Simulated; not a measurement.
## Be2C (Fm-3m): Pd_Be, q = 0

Wanted: the geometry of Pd_Be at charge 0 in Be2C (Fm-3m), and the states that it brings. We take a cell of 81 host atoms with 1 Be taken out and 1 Pd put in.

Method: plane-wave PAW DFT, PBE; relaxation and single points of a defect supercell.

**1. The structure**

The cell holds 81 atoms: 53 Be, 27 C and 1 Pd. Cell: a = 9.182 Å, b = 9.182 Å, c = 9.182 Å, α = 60.0°, β = 60.0°, γ = 60.0°. It derives from Be2C (space group Fm-3m). Nearest the centre at fractional (0.417, 0.417, 0.417): Pd41 at 0.00 Å, C45 at 1.87 Å, C51 at 1.87 Å, C69 at 1.87 Å, C42 at 1.87 Å, Be4 at 2.16 Å, Be13 at 2.16 Å, Be10 at 2.16 Å.

Known beforehand: the electronic dielectric constant, 6.98, and the static one, 14.93, computed on the host (DFPT, PBE).

The cell's shortest repeat is 9.2 Å.

**2. Relaxing the atoms, PBE**

Random displacements of about 0.05 Å break the site symmetry at the start, so that the relaxation can reach a distorted minimum if there is one. Forces are taken at the zone centre alone.

A first try with fixed occupations did not converge (60 cycles in all, 28 s). This run has a Fermi–Dirac width of 0.01 eV.

The input, q0.relax_smeared/input.yaml:

```yaml
crystal:
  lattice:
    - [0.0, 6.49259117, 6.49259117]
    - [6.49259117, 0.0, 6.49259117]
    - [6.49259117, 6.49259117, 0.0]
  atoms:
    - { symbol: Be, position: [0.25, 0.25, 0.25] }
    - { symbol: Be, position: [0.08333333, 0.08333333, 0.08333333] }
    - { symbol: C, position: [0.0, 0.0, 0.0] }
    - { symbol: Be, position: [0.25, 0.25, 0.58333333] }
    - { symbol: Be, position: [0.08333333, 0.08333333, 0.41666667] }
    - { symbol: C, position: [0.0, 0.0, 0.33333333] }
    - { symbol: Be, position: [0.25, 0.25, 0.91666667] }
    - { symbol: Be, position: [0.08333333, 0.08333333, 0.75] }
    - { symbol: C, position: [0.0, 0.0, 0.66666667] }
    - { symbol: Be, position: [0.25, 0.58333333, 0.25] }
    - { symbol: Be, position: [0.08333333, 0.41666667, 0.08333333] }
    - { symbol: C, position: [0.0, 0.33333333, 0.0] }
    - { symbol: Be, position: [0.25, 0.58333333, 0.58333333] }
    - { symbol: Be, position: [0.08333333, 0.41666667, 0.41666667] }
    - { symbol: C, position: [0.0, 0.33333333, 0.33333333] }
    - { symbol: Be, position: [0.25, 0.58333333, 0.91666667] }
    - { symbol: Be, position: [0.08333333, 0.41666667, 0.75] }
    - { symbol: C, position: [0.0, 0.33333333, 0.66666667] }
    - { symbol: Be, position: [0.25, 0.91666667, 0.25] }
    - { symbol: Be, position: [0.08333333, 0.75, 0.08333333] }
    - { symbol: C, position: [0.0, 0.66666667, 0.0] }
    - { symbol: Be, position: [0.25, 0.91666667, 0.58333333] }
    - { symbol: Be, position: [0.08333333, 0.75, 0.41666667] }
    - { symbol: C, position: [0.0, 0.66666667, 0.33333333] }
    - { symbol: Be, position: [0.25, 0.91666667, 0.91666667] }
    - { symbol: Be, position: [0.08333333, 0.75, 0.75] }
    - { symbol: C, position: [0.0, 0.66666667, 0.66666667] }
    - { symbol: Be, position: [0.58333333, 0.25, 0.25] }
    - { symbol: Be, position: [0.41666667, 0.08333333, 0.08333333] }
    - { symbol: C, position: [0.33333333, 0.0, 0.0] }
    - { symbol: Be, position: [0.58333333, 0.25, 0.58333333] }
    - { symbol: Be, position: [0.41666667, 0.08333333, 0.41666667] }
    - { symbol: C, position: [0.33333333, 0.0, 0.33333333] }
    - { symbol: Be, position: [0.58333333, 0.25, 0.91666667] }
    - { symbol: Be, position: [0.41666667, 0.08333333, 0.75] }
    - { symbol: C, position: [0.33333333, 0.0, 0.66666667] }
    - { symbol: Be, position: [0.58333333, 0.58333333, 0.25] }
    - { symbol: Be, position: [0.41666667, 0.41666667, 0.08333333] }
    - { symbol: C, position: [0.33333333, 0.33333333, 0.0] }
    - { symbol: Be, position: [0.58333333, 0.58333333, 0.58333333] }
    - { symbol: Pd, position: [0.41666667, 0.41666667, 0.41666667] }
    - { symbol: C, position: [0.33333333, 0.33333333, 0.33333333] }
    - { symbol: Be, position: [0.58333333, 0.58333333, 0.91666667] }
    - { symbol: Be, position: [0.41666667, 0.41666667, 0.75] }
    - { symbol: C, position: [0.33333333, 0.33333333, 0.66666667] }
    - { symbol: Be, position: [0.58333333, 0.91666667, 0.25] }
    - { symbol: Be, position: [0.41666667, 0.75, 0.08333333] }
    - { symbol: C, position: [0.33333333, 0.66666667, 0.0] }
    - { symbol: Be, position: [0.58333333, 0.91666667, 0.58333333] }
    - { symbol: Be, position: [0.41666667, 0.75, 0.41666667] }
    - { symbol: C, position: [0.33333333, 0.66666667, 0.33333333] }
    - { symbol: Be, position: [0.58333333, 0.91666667, 0.91666667] }
    - { symbol: Be, position: [0.41666667, 0.75, 0.75] }
    - { symbol: C, position: [0.33333333, 0.66666667, 0.66666667] }
    - { symbol: Be, position: [0.91666667, 0.25, 0.25] }
    - { symbol: Be, position: [0.75, 0.08333333, 0.08333333] }
    - { symbol: C, position: [0.66666667, 0.0, 0.0] }
    - { symbol: Be, position: [0.91666667, 0.25, 0.58333333] }
    - { symbol: Be, position: [0.75, 0.08333333, 0.41666667] }
    - { symbol: C, position: [0.66666667, 0.0, 0.33333333] }
    - { symbol: Be, position: [0.91666667, 0.25, 0.91666667] }
    - { symbol: Be, position: [0.75, 0.08333333, 0.75] }
    - { symbol: C, position: [0.66666667, 0.0, 0.66666667] }
    - { symbol: Be, position: [0.91666667, 0.58333333, 0.25] }
    - { symbol: Be, position: [0.75, 0.41666667, 0.08333333] }
    - { symbol: C, position: [0.66666667, 0.33333333, 0.0] }
    - { symbol: Be, position: [0.91666667, 0.58333333, 0.58333333] }
    - { symbol: Be, position: [0.75, 0.41666667, 0.41666667] }
    - { symbol: C, position: [0.66666667, 0.33333333, 0.33333333] }
    - { symbol: Be, position: [0.91666667, 0.58333333, 0.91666667] }
    - { symbol: Be, position: [0.75, 0.41666667, 0.75] }
    - { symbol: C, position: [0.66666667, 0.33333333, 0.66666667] }
    - { symbol: Be, position: [0.91666667, 0.91666667, 0.25] }
    - { symbol: Be, position: [0.75, 0.75, 0.08333333] }
    - { symbol: C, position: [0.66666667, 0.66666667, 0.0] }
    - { symbol: Be, position: [0.91666667, 0.91666667, 0.58333333] }
    - { symbol: Be, position: [0.75, 0.75, 0.41666667] }
    - { symbol: C, position: [0.66666667, 0.66666667, 0.33333333] }
    - { symbol: Be, position: [0.91666667, 0.91666667, 0.91666667] }
    - { symbol: Be, position: [0.75, 0.75, 0.75] }
    - { symbol: C, position: [0.66666667, 0.66666667, 0.66666667] }
  host:
    repeats: [3, 3, 3]
    atoms:
      - { symbol: Be, position: [0.75, 0.75, 0.75] }
      - { symbol: Be, position: [0.25, 0.25, 0.25] }
      - { symbol: C, position: [0.0, 0.0, 0.0] }
basis:
  ecutwfc: 420
  xc_grid: 2
hamiltonian:
  xc: pbe
kpoints:
  mp_grid: { grid: [1, 1, 1] }
scf:
  occupations: { method: fermi_dirac, width: 0.01 }
  max_iter: 60
output:
  forces: true
  charged_corrections:
    epsilon: 6.98
    static_epsilon: 14.93
    defect_position: [0.416667, 0.416667, 0.416667]
relax:
  f_tol: 0.01
  max_steps: 80
  random_displacement: { amplitude: 0.05, seed: 8943 }
checkpoint:
  write: "../q0.relax_smeared.run"
  compress: false
  write_wavefunctions: true
  write_every: 100000
```

Launch:

```bash
dft run input.yaml --threads 2 --pin off --max-ram 3768MiB --backend cpu --events-out ev --progress --plain --runs-dir out
```

Numbers of over 12 decimals in the logs are rounded to 6 here.

Log:

```text
[... repeated set-up lines and file paths are left out, and long positions are rounded to six places ...]
Engine: dft, aarch64-unknown-linux-gnu
Pseudopotentials: kind: paw
Pseudopotential: Be, paw, valence charge 2, recommended cutoff 420 eV (normal), Be.paw
Pseudopotential: C, paw, valence charge 4, recommended cutoff 420 eV (normal), C.paw
Pseudopotential: Pd, paw, valence charge 18, recommended cutoff 420 eV (normal), Pd.paw
Functional definition: PBE
  parameter kappa = 0.804
  parameter beta = 0.066725
  exchange = pbe_x(kappa = kappa, mu = beta*pi^2/3)
  correlation = pbe_c(beta = beta)
Crystal: 81 atoms, lattice volume = 547.374 Å³
Basis set: ecut = 420 eV, 10777 PW (Γ), exchange–correlation on 128×128×128 points (8 copies of the dense FFT grid, shifted against one another)
Bands: 197, of which v1, the nominal top of the filled ones, is band 116 counted from 1 (115 counted from 0)
Symmetry: 1 space group operations
k-points: 1
Non-local potential: Be, projectors of the file, l = 0: 2, l = 1: 2, l = 2: 1
Non-local potential: C, projectors of the file, l = 0: 2, l = 1: 2, l = 2: 1
Non-local potential: Pd, projectors of the file, l = 0: 2, l = 1: 2, l = 2: 2, l = 3: 1
PAW form: soft (Blöchl's): semilocal exchange-correlation on the pseudo side does not see the compensation charge
PAW one-centre angular grid: Be, 110 points (default); XC on 64 Gauss nodes
PAW one-centre angular grid: C, 110 points (default); XC on 64 Gauss nodes
PAW one-centre angular grid: Pd, 590 points (default); XC on 64 Gauss nodes
Initial density: superposition of atomic densities (neutral atoms: chi_scale 0, normalization atom), corrected by the library's trained network
Initial wavefunctions: pseudopotential atomic-orbital guess
Functional: x = pbe(κ = 0.804, μ = 0.219515), c = pbe(β = 0.066725)
SCF iter   1: F=—  HF=-18664.013950 eV  |F-HF|=—  |Δ(HF+E_count)|=         —  Δρ=1.21e-2  dr2=1.38e0  ethr=1.77e-3  ⟨swp⟩=6.0  Hψ=928  notcnv=0  defer=66
preconditioner: auto → Resta (q_TF=auto, 2.365 Å⁻¹)  ε∞=4.3  [insulator: Δε(μ)=0.068 eV  Ē_g=13.015 eV  σ=0.010 eV  W_gap=0.93  n_scr=112 (ndim 8)  ℏωp=23.8 eV  f_vac=0.000  D(μ)=12.62/eV (n_scr^D=64)  ε∞_Penn≈4.3]
SCF iter   2: F=—  HF=-18663.787980 eV  |F-HF|=—  |Δ(HF+E_count)|=   2.26e-1  Δρ=4.42e-3  dr2=2.58e-1  ethr=5.94e-4  ⟨swp⟩=2.0  Hψ=230  notcnv=0  defer=74
SCF iter   3: F=—  HF=-18663.743005 eV  |F-HF|=—  |Δ(HF+E_count)|=   4.50e-2  Δρ=2.96e-3  dr2=6.99e-2  ethr=1.11e-4  ⟨swp⟩=2.0  Hψ=137  notcnv=0  defer=74
SCF iter   4: F=—  HF=-18663.731006 eV  |F-HF|=—  |Δ(HF+E_count)|=   1.20e-2  Δρ=2.15e-3  dr2=2.61e-2  ethr=3.02e-5  ⟨swp⟩=2.0  Hψ=184  notcnv=0  defer=74
SCF iter   5: F=—  HF=-18663.728947 eV  |F-HF|=—  |Δ(HF+E_count)|=   2.06e-3  Δρ=8.94e-4  dr2=2.10e-3  ethr=1.13e-5  ⟨swp⟩=1.0  Hψ=123  notcnv=0  defer=74
SCF iter   6: F=—  HF=-18663.729184 eV  |F-HF|=—  |Δ(HF+E_count)|=   2.37e-4  Δρ=4.63e-4  dr2=9.42e-4  ethr=9.04e-7  ⟨swp⟩=2.0  Hψ=198  notcnv=0  defer=74
SCF iter   7: F=—  HF=-18663.729131 eV  |F-HF|=—  |Δ(HF+E_count)|=   5.29e-5  Δρ=2.36e-4  dr2=3.14e-4  ethr=4.06e-7  ⟨swp⟩=1.0  Hψ=123  notcnv=0  defer=74
SCF iter   8: F=—  HF=-18663.729112 eV  |F-HF|=—  |Δ(HF+E_count)|=   1.92e-5  Δρ=3.30e-5  dr2=1.20e-5  ethr=1.35e-7  ⟨swp⟩=1.0  Hψ=123  notcnv=0  defer=74
SCF iter   9: F=-18663.729110 eV  HF=-18663.729111 eV  |F-HF|=1.01e-6  |Δ(HF+E_count)|=   1.03e-6  Δρ=1.67e-5  dr2=1.33e-6  ethr=1.08e-9  ⟨swp⟩=4.0  Hψ=436  notcnv=0
SCF 1 converged in 9 iterations: F = -18663.729110 eV  dr2 = 1.33e-6
  greatest PAW one-centre occupation: 1.000 electrons in one spin orbital (limit 2), on the Pd atom at site 40 (counted from 0), in its partial waves of l = 0
relax step   1: F+E_penalty+E_count = -18663.72911013 eV  Δ(F+E_penalty+E_count) = +0.000e0 eV  max|allowed force component| = 5.433e0 eV/Å  Δτ_max = 0.0000 Å  (9 SCF iters, dr2 threshold 2.50e-6 eV, accepted)
[... the SCF cycles and remarks between the steps are left out from here to the last step ...]
relax step   2: F+E_penalty+E_count = -18667.39527412 eV  Δ(F+E_penalty+E_count) = -3.666e0 eV  max|allowed force component| = 2.438e0 eV/Å  Δτ_max = 0.1426 Å  (7 SCF iters, dr2 threshold 1.00e-4 eV, accepted)
relax step   3: F+E_penalty+E_count = -18668.56360904 eV  Δ(F+E_penalty+E_count) = -1.168e0 eV  max|allowed force component| = 2.572e-1 eV/Å  Δτ_max = 0.1300 Å  (6 SCF iters, dr2 threshold 1.00e-4 eV, accepted)
relax step   4: F+E_penalty+E_count = -18667.58386102 eV  Δ(F+E_penalty+E_count) = +9.797e-1 eV  max|allowed force component| = 1.499e0 eV/Å  Δτ_max = 0.2000 Å  (6 SCF iters, dr2 threshold 4.14e-6 eV, rejected (line search))
relax step   5: F+E_penalty+E_count = -18668.61153701 eV  Δ(F+E_penalty+E_count) = -4.793e-2 eV  max|allowed force component| = 1.328e-1 eV/Å  Δτ_max = 0.0314 Å  (8 SCF iters, accepted)
relax step   6: F+E_penalty+E_count = -18668.41456518 eV  Δ(F+E_penalty+E_count) = +1.970e-1 eV  max|allowed force component| = 6.900e-1 eV/Å  Δτ_max = 0.1000 Å  (6 SCF iters, dr2 threshold 1.10e-6 eV, rejected (line search))
relax step   7: F+E_penalty+E_count = -18668.62373953 eV  Δ(F+E_penalty+E_count) = -1.220e-2 eV  max|allowed force component| = 6.777e-2 eV/Å  Δτ_max = 0.0154 Å  (7 SCF iters, accepted)
relax step   8: F+E_penalty+E_count = -18668.62503009 eV  Δ(F+E_penalty+E_count) = -1.291e-3 eV  max|allowed force component| = 4.478e-2 eV/Å  Δτ_max = 0.0089 Å  (6 SCF iters, dr2 threshold 1.20e-6 eV, accepted)
relax step   9: F+E_penalty+E_count = -18668.62568967 eV  Δ(F+E_penalty+E_count) = -6.596e-4 eV  max|allowed force component| = 2.286e-2 eV/Å  Δτ_max = 0.0026 Å  (6 SCF iters, dr2 threshold 5.23e-7 eV, accepted)
relax step  10: F+E_penalty+E_count = -18668.62594217 eV  Δ(F+E_penalty+E_count) = -2.525e-4 eV  max|allowed force component| = 2.386e-2 eV/Å  Δτ_max = 0.0022 Å  (6 SCF iters, dr2 threshold 1.36e-7 eV, accepted)
relax step  11: F+E_penalty+E_count = -18668.62611581 eV  Δ(F+E_penalty+E_count) = -1.736e-4 eV  max|allowed force component| = 2.470e-2 eV/Å  Δτ_max = 0.0026 Å  (6 SCF iters, dr2 threshold 1.48e-7 eV, accepted)
relax step  12: F+E_penalty+E_count = -18668.62618619 eV  Δ(F+E_penalty+E_count) = -7.038e-5 eV  max|allowed force component| = 2.110e-2 eV/Å  Δτ_max = 0.0024 Å  (6 SCF iters, dr2 threshold 6.10e-7 eV, accepted)
relax step  13: F+E_penalty+E_count = -18668.62622764 eV  Δ(F+E_penalty+E_count) = -4.145e-5 eV  max|allowed force component| = 6.713e-3 eV/Å  Δτ_max = 0.0025 Å  (6 SCF iters, dr2 threshold 3.25e-7 eV, accepted)
iter 1 solved again at ethr=1.30e-11 eV; its pass at ethr=3.10e-3 eV (dr2=3.03e-8 eV) is discarded
SCF iter   1: F=—  HF=-18668.626112 eV  |F-HF|=—  |Δ(HF+E_count)|=         —  Δρ=2.43e-6  dr2=3.29e-8  ethr=1.30e-11  ⟨swp⟩=3.0  Hψ=692  notcnv=0  defer=40
SCF iter   2: F=—  HF=-18668.626228 eV  |F-HF|=—  |Δ(HF+E_count)|=   1.15e-4  Δρ=1.12e-6  dr2=8.10e-9  ethr=1.30e-11  ⟨swp⟩=2.0  Hψ=588  notcnv=0
iter 3 did not close the SCF: its close was put off for the readings that it lacked (scf_convergence_deferred on its scf_iter line)
SCF iter   3: F=-18668.626228 eV  HF=-18668.626228 eV  |F-HF|=1.78e-9  |Δ(HF+E_count)|=  3.13e-10  Δρ=7.68e-7  dr2=3.62e-9  ethr=3.49e-12  ⟨swp⟩=1.0  Hψ=123  notcnv=0  defer=41
iter 4 did not close the SCF: its close was put off for the readings that it lacked (scf_convergence_deferred on its scf_iter line)
SCF iter   4: F=-18668.626228 eV  HF=-18668.626228 eV  |F-HF|=2.47e-10  |Δ(HF+E_count)|=  8.73e-11  Δρ=3.75e-7  dr2=6.98e-10  ethr=1.56e-12  ⟨swp⟩=2.0  Hψ=208  notcnv=0  defer=41
iter 5 did not close the SCF: its close was put off for the readings that it lacked (scf_convergence_deferred on its scf_iter line)
SCF iter   5: F=-18668.626228 eV  HF=-18668.626228 eV  |F-HF|=8.73e-11  |Δ(HF+E_count)|=  2.91e-11  Δρ=1.84e-7  dr2=2.03e-10  ethr=1.00e-12  ⟨swp⟩=1.0  Hψ=123  notcnv=0  defer=41
iter 6 did not close the SCF: its close was put off for the readings that it lacked (scf_convergence_deferred on its scf_iter line)
SCF iter   6: F=-18668.626228 eV  HF=-18668.626228 eV  |F-HF|=4.37e-11  |Δ(HF+E_count)|=    0.00e0  Δρ=1.07e-7  dr2=6.77e-11  ethr=1.00e-12  ⟨swp⟩=1.0  Hψ=123  notcnv=0  defer=41
SCF iter   7: F=-18668.626228 eV  HF=-18668.626228 eV  |F-HF|=1.82e-11  |Δ(HF+E_count)|=  3.64e-12  Δρ=8.63e-8  dr2=4.22e-11  ethr=1.00e-12  ⟨swp⟩=1.0  Hψ=324  notcnv=0
SCF 14 converged in 7 iterations: F = -18668.626228 eV  dr2 = 4.22e-11
relax step  14: F+E_penalty+E_count = -18668.62622764 eV  Δ(F+E_penalty+E_count) = +1.091e-11 eV  max|allowed force component| = 6.712e-3 eV/Å  Δτ_max = 0.0000 Å  (7 SCF iters, accepted)
NSCF: frozen V_eff on 1 k-points
the band table was solved once a step of the walk had ended and its energy, with any forces and stress, was formed, with the checks that follow a solve (988 applications of the Hamiltonian). They found nothing against the state; [...]
SCF converged after 7 iterations
Free energy (F): -18668.626228 eV
Harris-Foulkes:  -18668.626228 eV  (|F-HF|=1.82e-11)
Internal energy: -18668.625581 eV  (E = F + TS)
E sigma→0 (E₀):  -18668.625904 eV
Entropy (-TS):   -0.000647 eV (-0.008 meV/atom)
Fermi energy:    10.454690 eV
--- Per-component energies (eV) ---
  E_band       = 453.236756
  E_kinetic    = 4198.996944
  E_local      = -6144.256922  (includes V_loc(G=0)·N_el)
  E_nonlocal   = 1160.476645
  E_hartree    = 2409.761525
  E_xc         = -2567.447536
  E_vxc        = -2993.628178  (∫ρ·V_xc dr)
  E_paw        = -9589.815732  (= ΣΔE_a)
  E_vpaw       = -587.875271  (= ΣTr[D̂ρ^β])
  E_aug_tail   = 0.000426  (compensation charges beyond the density's cutoff)
  E_ewald      = -8136.340931
  E_smearing   = -0.000647  (= −TS)
  E_closure    = 0.000000  (closes the sum)
  Σ components = -18668.626228   (vs F -18668.626228, Δ=0.00e0)
--- Forces (eV/Å), atoms counted from 1 ---
  atom   1  Be     0.00060791     0.00039696     0.00009879
  atom   2  Be    -0.00038365     0.00020701     0.00044554
  [... 1 atom left out ...]
  atom   4  Be     0.00185926     0.00090093    -0.00054156
  [... 8 atoms left out ...]
  atom  13  Be    -0.00053399     0.00418298    -0.00487129
  [... 14 atoms left out ...]
  atom  28  Be    -0.00065548    -0.00007412    -0.00136478
  [... 2 atoms left out ...]
  atom  31  Be     0.00165148     0.00048646    -0.00171398
  [... 5 atoms left out ...]
  atom  37  Be     0.00206700    -0.00094659     0.00147730
  [... 3 atoms left out ...]
  atom  41  Pd    -0.00671224    -0.00103818     0.00208411
  atom  42  C      0.00121678    -0.00179905    -0.00078392
  [... 2 atoms left out ...]
  atom  45  C     -0.00175977    -0.00291424     0.00190908
  [... 5 atoms left out ...]
  atom  51  C     -0.00018740    -0.00223823     0.00223334
  [... 17 atoms left out ...]
  atom  69  C      0.00057771    -0.00059966     0.00011072
  [... 12 atoms left out ...]
  max |Σ_I F_I| component: 1.77e-6 eV/Å
--- Band table (eV) ---
  k-point 0: bands = ["-75.1560", "-41.1062", "-40.8936", "-40.8925", [... 189 left out ...] "20.4305", "20.4491", "20.4543", "20.4699"]
--- Relaxed structure (14 steps of the walk, 12 accepted, 0 SCFs on fresh bases) ---
  F+E_penalty+E_count = -18668.62622764 eV   max|allowed force component| = 6.712e-3 eV/Å
  atoms:
    - { symbol: Be, position: [0.246475, 0.252702, 0.247364] }
    - { symbol: Be, position: [0.081719, 0.083954, 0.082640] }
    [... 1 atom left out ...]
    - { symbol: Be, position: [0.246170, 0.245240, 0.587968] }
    [... 8 atoms left out ...]
    - { symbol: Be, position: [0.243825, 0.593665, 0.585162] }
    [... 14 atoms left out ...]
    - { symbol: Be, position: [0.587037, 0.245344, 0.247083] }
    [... 2 atoms left out ...]
    - { symbol: Be, position: [0.587089, 0.245261, 0.587956] }
    [... 5 atoms left out ...]
    - { symbol: Be, position: [0.584527, 0.593243, 0.244797] }
    [... 3 atoms left out ...]
    - { symbol: Pd, position: [0.414612, 0.421407, 0.415796] }
    - { symbol: C, position: [0.325507, 0.318663, 0.326357] }
    [... 2 atoms left out ...]
    - { symbol: C, position: [0.325509, 0.318552, 0.696914] }
    [... 5 atoms left out ...]
    - { symbol: C, position: [0.322048, 0.699300, 0.323052] }
    [... 17 atoms left out ...]
    - { symbol: C, position: [0.695938, 0.318692, 0.326353] }
    [... 12 atoms left out ...]
```

Wall time 2.1 min (2 threads of Arm Neoverse N1, shared host); peak memory 0.72 GiB.

Relaxation path:

| step | energy less that of the first step (eV) | largest force component (eV/Å) |
| --- | --- | --- |
| 1 | 0.0000 | 5.4328 |
| 2 | -3.6662 | 2.4379 |
| 3 | -4.8345 | 0.2572 |
| 4 | -3.8548 | 1.4992 |
| 5 | -4.8824 | 0.1328 |
| 6 | -4.6855 | 0.6900 |
| 7 | -4.8946 | 0.0678 |
| 8 | -4.8959 | 0.0448 |
| 9 | -4.8966 | 0.0229 |
| 10 | -4.8968 | 0.0239 |
| 11 | -4.8970 | 0.0247 |
| 12 | -4.8971 | 0.0211 |
| 13 | -4.8971 | 0.0067 |
| 14 | -4.8971 | 0.0067 |

Relaxation steps 4, 6 were tried and not accepted.

The atoms that moved most (Å, from the sites as typed, ahead of the random displacement, the mean shift of all atoms taken out):

```csv
atom,dx,dy,dz,length
C51,0.144,-0.144,0.144,0.249
C45,0.100,0.142,-0.142,0.224
C42,-0.141,-0.100,-0.141,0.223
C69,-0.141,0.141,0.100,0.223
Be19,0.065,-0.065,0.065,0.113
Be13,0.078,-0.032,0.032,0.090
Be10,0.030,-0.077,0.030,0.088
Be37,0.030,-0.030,0.077,0.088
```

The largest force component ends at 0.0067 eV/Å, within the tolerance of 0.01 eV/Å. The energy fell by 4.90 eV, counted from the randomly displaced start.

Neighbours of Pd41 at the end:

```csv
atom,distance (Å)
C51,2.083
C45,2.109
C42,2.110
C69,2.110
Be13,2.218
Be10,2.219
Be37,2.219
Be4,2.238
Be31,2.238
Be28,2.239
```

[end of part 1 of 2]

[Logs are printed without paths, hosts, clocks, repeated set-up lines and the standing remarks that a program may print on its own settings, such as how far it seeks lower states.]

[Hosts, paths, dates, database ids (printed as entryN), source tags and the programs' standing remarks are cut or masked in the printed files.]

[A defect's name tells the site on which it was built; relaxed atoms can leave that site.]

[For some hosts the program warned that the k-mesh of the response run may be too coarse for force constants and the static dielectric constant; such warnings are not shown here.]
